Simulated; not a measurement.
**Optical response of Eu**

Aim: the dielectric function of Eu, and the optical constants that follow from it. The cell comes from an older database entry, whose edges can differ from later determinations, mostly by under a per cent.

Calculated with an electronic-structure code; DFT, PBE, plane-wave PAW, default files, scalar-relativistic, independent-particle optical response without local fields.

The database entry behind the starting cell differs from later determinations by our own check (about 0.5 % long), so it need not match the best structure at ambient conditions.

### Step 1. The structure

It takes space group Im-3m (No. 229, cubic). Conventional cell: a = 4.606 Å, b = 4.606 Å, c = 4.606 Å, α = 90.00°, β = 90.00°, γ = 90.00°. Eu has 8 Eu at 3.99 Å nearest.

### Step 2. Ground state and bands

The self-consistent density comes first; it also tells whether there is a gap, which decides the occupations and the need for a Drude term.

This step: DFT, PBE, plane-wave PAW, default files, scalar-relativistic, ground state.

The input, input.yaml:

```yaml
crystal:
  lattice:
    - [-2.303, 2.303, 2.303]
    - [2.303, -2.303, 2.303]
    - [2.303, 2.303, -2.303]
  atoms:
    - { symbol: Eu, position: [0.0, 0.0, 0.0], spin: 7.0 }
magnetization:
  spin_polarized: true
kpoints:
  mp_grid: { grid: [7, 7, 7] }
  band_path:
    path:
      - [[0.0, 0.0, 0.0], [0.5, -0.5, 0.5], [0.0, 0.0, 0.5], [0.0, 0.0, 0.0], [0.25, 0.25, 0.25], [0.5, -0.5, 0.5]]
      - [[0.25, 0.25, 0.25], [0.0, 0.0, 0.5]]
    npoints: 10
scf:
  occupations: { method: fermi_dirac, width: 0.05 }
  n_extra_bands: 10
hamiltonian:
  xc: pbe
  pseudopotentials: { kind: paw }
output:
  forces: true
  stress: true
  populations: true
  write_bands: true
  write_density: true
  write_potential: true
  elf: true
  volumetric_format: npy
```

Started as:

```bash
$ dft run input.yaml --threads 4 --pin off --max-ram 8192MiB --backend cpu --events-out ev --progress --plain --runs-dir out
```

Numbers of over 12 decimals in the logs are rounded to 6 here.

Log:

```text
Eu: projections on atomic orbitals take those of the free atom [Kr 4d10] 4f7 5s2 5p6 5d0 6s2, of charge +0.00 (hamiltonian.pseudopotentials.projection_atoms); the dataset's partial waves leave at most 1.0e-3 of an orbital's norm unspanned inside its sphere
scf.n_extra_bands = 10 over 9 filled bands (N_el = 17.0): the run solves 19 bands
Engine: dft, x86_64-unknown-linux-gnu
Pseudopotentials: kind: paw
Pseudopotential: Eu, paw, valence charge 17, recommended cutoff 420 eV (normal), Eu.paw
Functional definition: PBE
  parameter kappa = 0.804
  parameter beta = 0.066725
  exchange = pbe_x(kappa = kappa, mu = beta*pi^2/3)
  correlation = pbe_c(beta = beta)
Crystal: 1 atoms, lattice volume = 48.859 Å³
Basis set: ecut = 420 eV, 959 PW (Γ), exchange–correlation on 54×54×54 points (8 copies of the dense FFT grid, shifted against one another)
Bands: 19, of which v1, the nominal top of the filled ones, is band 9 counted from 1 (8 counted from 0)
Symmetry: 48 space group operations
Space group: Im-3m (ITA 229), of the structure as read, at distance tolerance 3.7e-5 Å
Magnetic group: BNS 229.140 (UNI 1642), of the structure as read, at distance tolerance 3.7e-5 Å
k-points: 20 of 343
Non-local potential: Eu, projectors of the file, l = 0: 3, l = 1: 2, l = 2: 2, l = 3: 3
PAW form: soft (Blöchl's): semilocal exchange-correlation on the pseudo side does not see the compensation charge
PAW one-centre angular grid: Eu, 590 points (default); XC on 64 Gauss nodes
Initial density: superposition of atomic densities (chi_scale 0.1, normalization cell)
Starting moments: Σ|m| = 7 μB on 1 of 1 site
Initial wavefunctions: pseudopotential atomic-orbital guess
Functional: x = pbe(κ = 0.804, μ = 0.219515), c = pbe(β = 0.066725)
iter 1 solved again at ethr=2.18e-3 eV; its pass at ethr=3.10e-3 eV (dr2=3.71e-1 eV) is discarded
SCF iter   1: F=—  HF=-8765.319153 eV  |F-HF|=—  |Δ(HF+E_count)|=         —  Δρ=4.66e-2 (↑4.66e-2 ↓1.80e-2)  dr2=3.78e-1  dr2_m=4.42e-1  M=7.182 μB ∫|m|=7.182 μB  β_m=0.30  ethr=2.18e-3  ⟨swp⟩=1.1  Hψ=4499  notcnv=0
Mixer restart at iter 1: flushing history
preconditioner: auto → Kerker (q_TF=auto, 2.288 Å⁻¹)  [metal: Δε(μ)=0.038 eV  Ē_g=4.645 eV  σ=0.050 eV  W_gap=0.18  n_scr=12 (ndim 8)  ℏωp=15.9 eV  f_vac=0.000  D(μ)=5.25/eV (n_scr^D=78)]
spin=Collinear: Kerker preconditioning applied to the charge; magnetization (m = ρ↑ − ρ↓) channel mixes plain (no charge-response kernel on spin).
SCF iter   2: F=—  HF=-8765.651067 eV  |F-HF|=—  |Δ(HF+E_count)|=   3.32e-1  Δρ=2.93e-2 (↑2.93e-2 ↓1.26e-2)  dr2=1.29e-1  dr2_m=1.87e-1  M=7.182 μB ∫|m|=7.182 μB  β_m=0.47  ethr=2.18e-3  ⟨swp⟩=3.1  Hψ=1485  notcnv=0
SCF iter   3: F=—  HF=-8766.100707 eV  |F-HF|=—  |Δ(HF+E_count)|=   4.50e-1  Δρ=1.66e-2 (↑1.66e-2 ↓3.85e-3)  dr2=8.02e-2  dr2_m=4.32e-2  M=7.251 μB ∫|m|=7.251 μB  β_m=0.71  ethr=7.60e-4  ⟨swp⟩=2.8  Hψ=1729  notcnv=0  defer=23
SCF iter   4: F=—  HF=-8766.408501 eV  |F-HF|=—  |Δ(HF+E_count)|=   3.08e-1  Δρ=5.41e-3 (↑5.41e-3 ↓2.95e-3)  dr2=4.05e-2  dr2_m=2.06e-3  M=7.377 μB ∫|m|=7.377 μB  β_m=0.85  ethr=4.72e-4  ⟨swp⟩=3.2  Hψ=2009  notcnv=0  defer=25
SCF iter   5: F=—  HF=-8766.438102 eV  |F-HF|=—  |Δ(HF+E_count)|=   2.96e-2  Δρ=1.06e-3 (↑9.40e-4 ↓1.06e-3)  dr2=2.49e-3  dr2_m=6.78e-5  M=7.426 μB ∫|m|=7.426 μB  β_m=0.93  ethr=2.38e-4  ⟨swp⟩=3.1  Hψ=1977  notcnv=0  defer=27
SCF iter   6: F=—  HF=-8766.439190 eV  |F-HF|=—  |Δ(HF+E_count)|=   1.09e-3  Δρ=9.08e-4 (↑9.08e-4 ↓3.38e-4)  dr2=7.93e-4  dr2_m=1.01e-4  M=7.415 μB ∫|m|=7.415 μB  β_m=0.96  ethr=1.46e-5  ⟨swp⟩=2.0  Hψ=1512  notcnv=0  defer=27
SCF iter   7: F=—  HF=-8766.439448 eV  |F-HF|=—  |Δ(HF+E_count)|=   2.58e-4  Δρ=1.47e-4 (↑1.47e-4 ↓1.09e-4)  dr2=1.41e-5  dr2_m=5.07e-6  M=7.424 μB ∫|m|=7.424 μB  β_m=0.98  ethr=4.67e-6  ⟨swp⟩=2.0  Hψ=1292  notcnv=0  defer=27
SCF iter   8: F=—  HF=-8766.436282 eV  |F-HF|=—  |Δ(HF+E_count)|=   3.17e-3  Δρ=6.61e-5 (↑6.61e-5 ↓5.23e-5)  dr2=8.20e-7  dr2_m=1.35e-6  M=7.432 μB ∫|m|=7.432 μB  β_m=0.99  ethr=8.32e-8  ⟨swp⟩=2.1  Hψ=1127  notcnv=0  defer=27
SCF iter   9: F=—  HF=-8766.436301 eV  |F-HF|=—  |Δ(HF+E_count)|=   1.88e-5  Δρ=3.28e-5 (↑3.23e-5 ↓3.28e-5)  dr2=3.85e-8  dr2_m=4.63e-7  M=7.438 μB ∫|m|=7.438 μB  β_m=1.00  ethr=4.83e-9  ⟨swp⟩=2.4  Hψ=1138  notcnv=0  defer=27
SCF iter  10: F=—  HF=-8766.436308 eV  |F-HF|=—  |Δ(HF+E_count)|=   7.30e-6  Δρ=2.89e-5 (↑2.89e-5 ↓7.52e-6)  dr2=3.97e-7  dr2_m=1.06e-7  M=7.445 μB ∫|m|=7.445 μB  β_m=1.00  ethr=2.27e-10  ⟨swp⟩=4.0  Hψ=1413  notcnv=0  defer=27
SCF iter  11: F=—  HF=-8766.436308 eV  |F-HF|=—  |Δ(HF+E_count)|=   5.97e-7  Δρ=6.09e-6 (↑6.09e-6 ↓1.08e-6)  dr2=1.29e-8  dr2_m=4.67e-9  M=7.446 μB ∫|m|=7.446 μB  β_m=0.96  ethr=2.27e-10  ⟨swp⟩=2.6  Hψ=1246  notcnv=0  defer=27
SCF iter  12: F=-8766.436308 eV  HF=-8766.436308 eV  |F-HF|=2.52e-8  |Δ(HF+E_count)|=   1.24e-8  Δρ=7.63e-6 (↑7.63e-6 ↓3.61e-7)  dr2=2.48e-8  dr2_m=6.66e-9  M=7.446 μB ∫|m|=7.446 μB  ethr=7.57e-11  ⟨swp⟩=8.7  Hψ=4170  notcnv=0
SCF 1 converged in 12 iterations: F = -8766.436308 eV  dr2 = 2.48e-8
  greatest PAW one-centre occupation: 1.001 electrons in one spin orbital (limit 2), on the Eu atom at site 0 (counted from 0), in its partial waves of l = 0
NSCF: frozen V_eff on 62 k-points
SCF converged after 12 iterations
Magnetization: 7.4455 μB (12.2228 up, 4.7772 down)
Absolute magnetization: 7.4455 μB (∫|ρ↑−ρ↓|, with the PAW one-centre terms)
Spin contamination: 0.0041 ħ² per cell (⟨S²⟩ above its minimum at these occupations)
Per-site moments (μB) at R_I (Å): [(7.132107, 1.645427)]
Free energy (F): -8766.436308 eV
Harris-Foulkes:  -8766.436308 eV  (|F-HF|=2.52e-8)
Internal energy: -8766.421709 eV  (E = F + TS)
E sigma→0 (E₀):  -8766.429009 eV
Entropy (-TS):   -0.014599 eV (-14.599 meV/atom)
Fermi energy:    7.645423 eV
--- Per-component energies (eV) ---
  E_band       = -72.088459
  E_kinetic    = 347.876921
  E_local      = -2292.464805  (includes V_loc(G=0)·N_el)
  E_nonlocal   = 476.819958
  E_hartree    = 910.262504
  E_xc         = -175.254708
  E_vxc        = -200.228193  (∫ρ·V_xc dr)
  E_paw        = -6389.647136  (= ΣΔE_a)
  E_vpaw       = -224.626616  (= ΣTr[D̂ρ^β])
  E_aug_tail   = -0.000000  (compensation charges beyond the density's cutoff)
  E_ewald      = -1644.014444
  E_smearing   = -0.014599  (= −TS)
  E_closure    = 0.000000  (closes the sum)
  Σ components = -8766.436308   (vs F -8766.436308, Δ=0.00e0)
--- Forces (eV/Å), atoms counted from 1 ---
  atom   1  Eu     0.00000000    -0.00000000    -0.00000000
  max |Σ_I F_I| component: 5.26e-31 eV/Å
--- Stress (GPa, compression-positive) ---
       -1.537328      -0.000000      -0.000000
       -0.000000      -1.537328       0.000000
        0.000000      -0.000000      -1.537328
  P = ⅓ Tr σ = -1.5373 GPa (-15.373 kbar)
--- Band table (eV; the first three rows and the last of 40) ---
  k-point 0 ↑: bands = [... 5 lower, 7.0955, 7.0955, 7.0955, 7.2127, 7.2127, 7.2127, 7.2490, 9.3495, ... 6 higher]
  k-point 1 ↑: bands = [... 5 lower, 7.0948, 7.1003, 7.1084, 7.1954, 7.1984, 7.2052, 7.2295, 9.0804, ... 6 higher]
  k-point 2 ↑: bands = [... 5 lower, 7.0973, 7.1014, 7.1471, 7.1519, 7.1665, 7.2013, 7.2255, 8.4632, ... 6 higher]
  k-point 19 ↓: bands = [... 5 lower, 7.7644, 11.2091, 11.2091, 11.2096, 11.6617, 11.9895, 11.9895, 12.0027, ... 6 higher]
--- Löwdin populations: 1 site ---
  site symbol       q [e]    m [muB]
     0     Eu     16.9601     7.4270
  spilling = 0.002345 (of n_electrons = 17.000000)
```

Wall time 22 s (4 threads of Intel Xeon at 2.50GHz (Skylake/Cascade Lake), shared host); peak memory 0.36 GiB.

Reading the cycles: dr2 is the Hartree energy of the density residual (eV), the measure of convergence; HF is the Harris–Foulkes estimate of the energy, which meets the free energy F at convergence.

This step gave:

* free energy: -8766.4363 eV
* Fermi energy: 7.645 eV
* magnetization: 7.446 μB
* absolute magnetization: 7.446 μB
* site moments: 7.132 μB
* electrons: 17
* symmetry operations: 48
* pressure: -1.537 GPa
* volume: 48.86 Å³
* gap on the path: 0 eV

There are states at the Fermi level within the smearing, so the occupations stay smeared and the carriers get a Drude term. The cell is left with a pressure of -1.5 GPa, as it stands unrelaxed at this level.

Both spins together. The electronic bands at the labelled points (eV, zero at the Fermi level; # counts the bands kept):

| point | #6 | #7 | #8 | #9 | #10 | #11 | #12 | #13 |
| --- | --- | --- | --- | --- | --- | --- | --- | --- |
| Γ | -0.43 | -0.43 | -0.43 | -0.40 | 1.70 | 1.70 | 1.70 | 2.67 |
| halfway | -0.51 | -0.51 | -0.44 | -0.44 | 0.76 | 1.43 | 1.74 | 1.74 |
| H | -0.53 | -0.40 | -0.40 | -0.40 | 0.00 | 0.00 | 3.76 | 3.76 |
| halfway | -0.48 | -0.42 | -0.32 | -0.21 | 0.14 | 0.53 | 1.68 | 1.74 |
| N | -0.46 | -0.44 | -0.43 | -0.42 | 0.42 | 0.50 | 1.22 | 1.37 |
| halfway | -0.48 | -0.47 | -0.45 | -0.42 | 1.00 | 1.05 | 1.75 | 1.89 |
| Γ | -0.43 | -0.43 | -0.43 | -0.40 | 1.70 | 1.70 | 1.70 | 2.67 |
| halfway | -0.50 | -0.45 | -0.45 | -0.44 | 0.67 | 0.67 | 1.45 | 1.45 |
| P | -0.45 | -0.45 | -0.01 | -0.01 | -0.01 | 0.85 | 0.85 | 0.85 |
| halfway | -0.48 | -0.41 | -0.13 | -0.13 | 0.26 | 0.65 | 0.65 | 0.86 |
| H | -0.53 | -0.40 | -0.40 | -0.40 | 0.00 | 0.00 | 3.76 | 3.76 |
| jump to P | -0.45 | -0.45 | -0.01 | -0.01 | -0.01 | 0.85 | 0.85 | 0.85 |
| halfway | -0.44 | -0.44 | -0.44 | -0.14 | 0.19 | 0.25 | 1.03 | 1.08 |
| N | -0.46 | -0.44 | -0.43 | -0.42 | 0.42 | 0.50 | 1.22 | 1.37 |

Spin density in the ac plane of the conventional cell at fractional y = 0.000, with atoms of Eu within 0.2 Å of it.

Ten even steps from '_' (0 e/Å³) to '@' (15 e/Å³), each cell a mean:
```
##::____________________..++
..________________________..
____________________________
____________________________
____________________________
____________________________
____________________________
____________________________
____________________________
____________________________
____________________________
____________________________
--..______________________::
@@--____________________..##
```

ELF in the ac plane of the conventional cell at fractional y = 0.000, with atoms of Eu within 0.2 Å of it. It is the smooth field of the valence electrons, not physical close to the nuclei.

Values, 14 rows by 14 columns, each cell a mean:
```
0.30 0.65 0.74 0.45 0.14 0.17 0.37 0.44 0.27 0.12 0.25 0.64 0.76 0.48
0.75 0.76 0.63 0.29 0.11 0.20 0.41 0.47 0.31 0.13 0.16 0.47 0.73 0.76
0.67 0.57 0.35 0.14 0.13 0.28 0.46 0.51 0.39 0.18 0.10 0.21 0.47 0.64
0.28 0.21 0.12 0.11 0.21 0.39 0.50 0.52 0.46 0.30 0.14 0.10 0.16 0.25
0.12 0.12 0.15 0.24 0.36 0.46 0.50 0.50 0.49 0.42 0.30 0.18 0.13 0.12
0.25 0.28 0.35 0.42 0.47 0.49 0.47 0.47 0.48 0.49 0.46 0.39 0.31 0.27
0.44 0.45 0.49 0.52 0.51 0.49 0.46 0.46 0.47 0.50 0.52 0.51 0.47 0.44
0.37 0.39 0.44 0.49 0.50 0.49 0.47 0.46 0.47 0.50 0.50 0.46 0.41 0.37
0.16 0.18 0.23 0.34 0.43 0.48 0.49 0.49 0.49 0.46 0.39 0.28 0.20 0.17
0.15 0.12 0.11 0.15 0.29 0.43 0.50 0.51 0.47 0.36 0.21 0.13 0.11 0.14
0.49 0.38 0.20 0.10 0.15 0.34 0.49 0.52 0.42 0.24 0.11 0.14 0.29 0.45
0.76 0.71 0.50 0.20 0.11 0.23 0.44 0.49 0.35 0.15 0.12 0.35 0.63 0.74
0.59 0.75 0.71 0.38 0.12 0.18 0.39 0.45 0.28 0.12 0.21 0.57 0.76 0.65
0.10 0.59 0.76 0.49 0.15 0.16 0.37 0.44 0.25 0.12 0.28 0.67 0.75 0.30
```

(Continued in part 2 of 2.)

[Logs are printed without paths, hosts, clocks, repeated set-up lines and the standing remarks that a program may print on its own settings, such as how far it seeks lower states.]

[Hosts, paths, dates, database ids (printed as entryN), source tags and the programs' standing remarks are cut or masked in the printed files.]
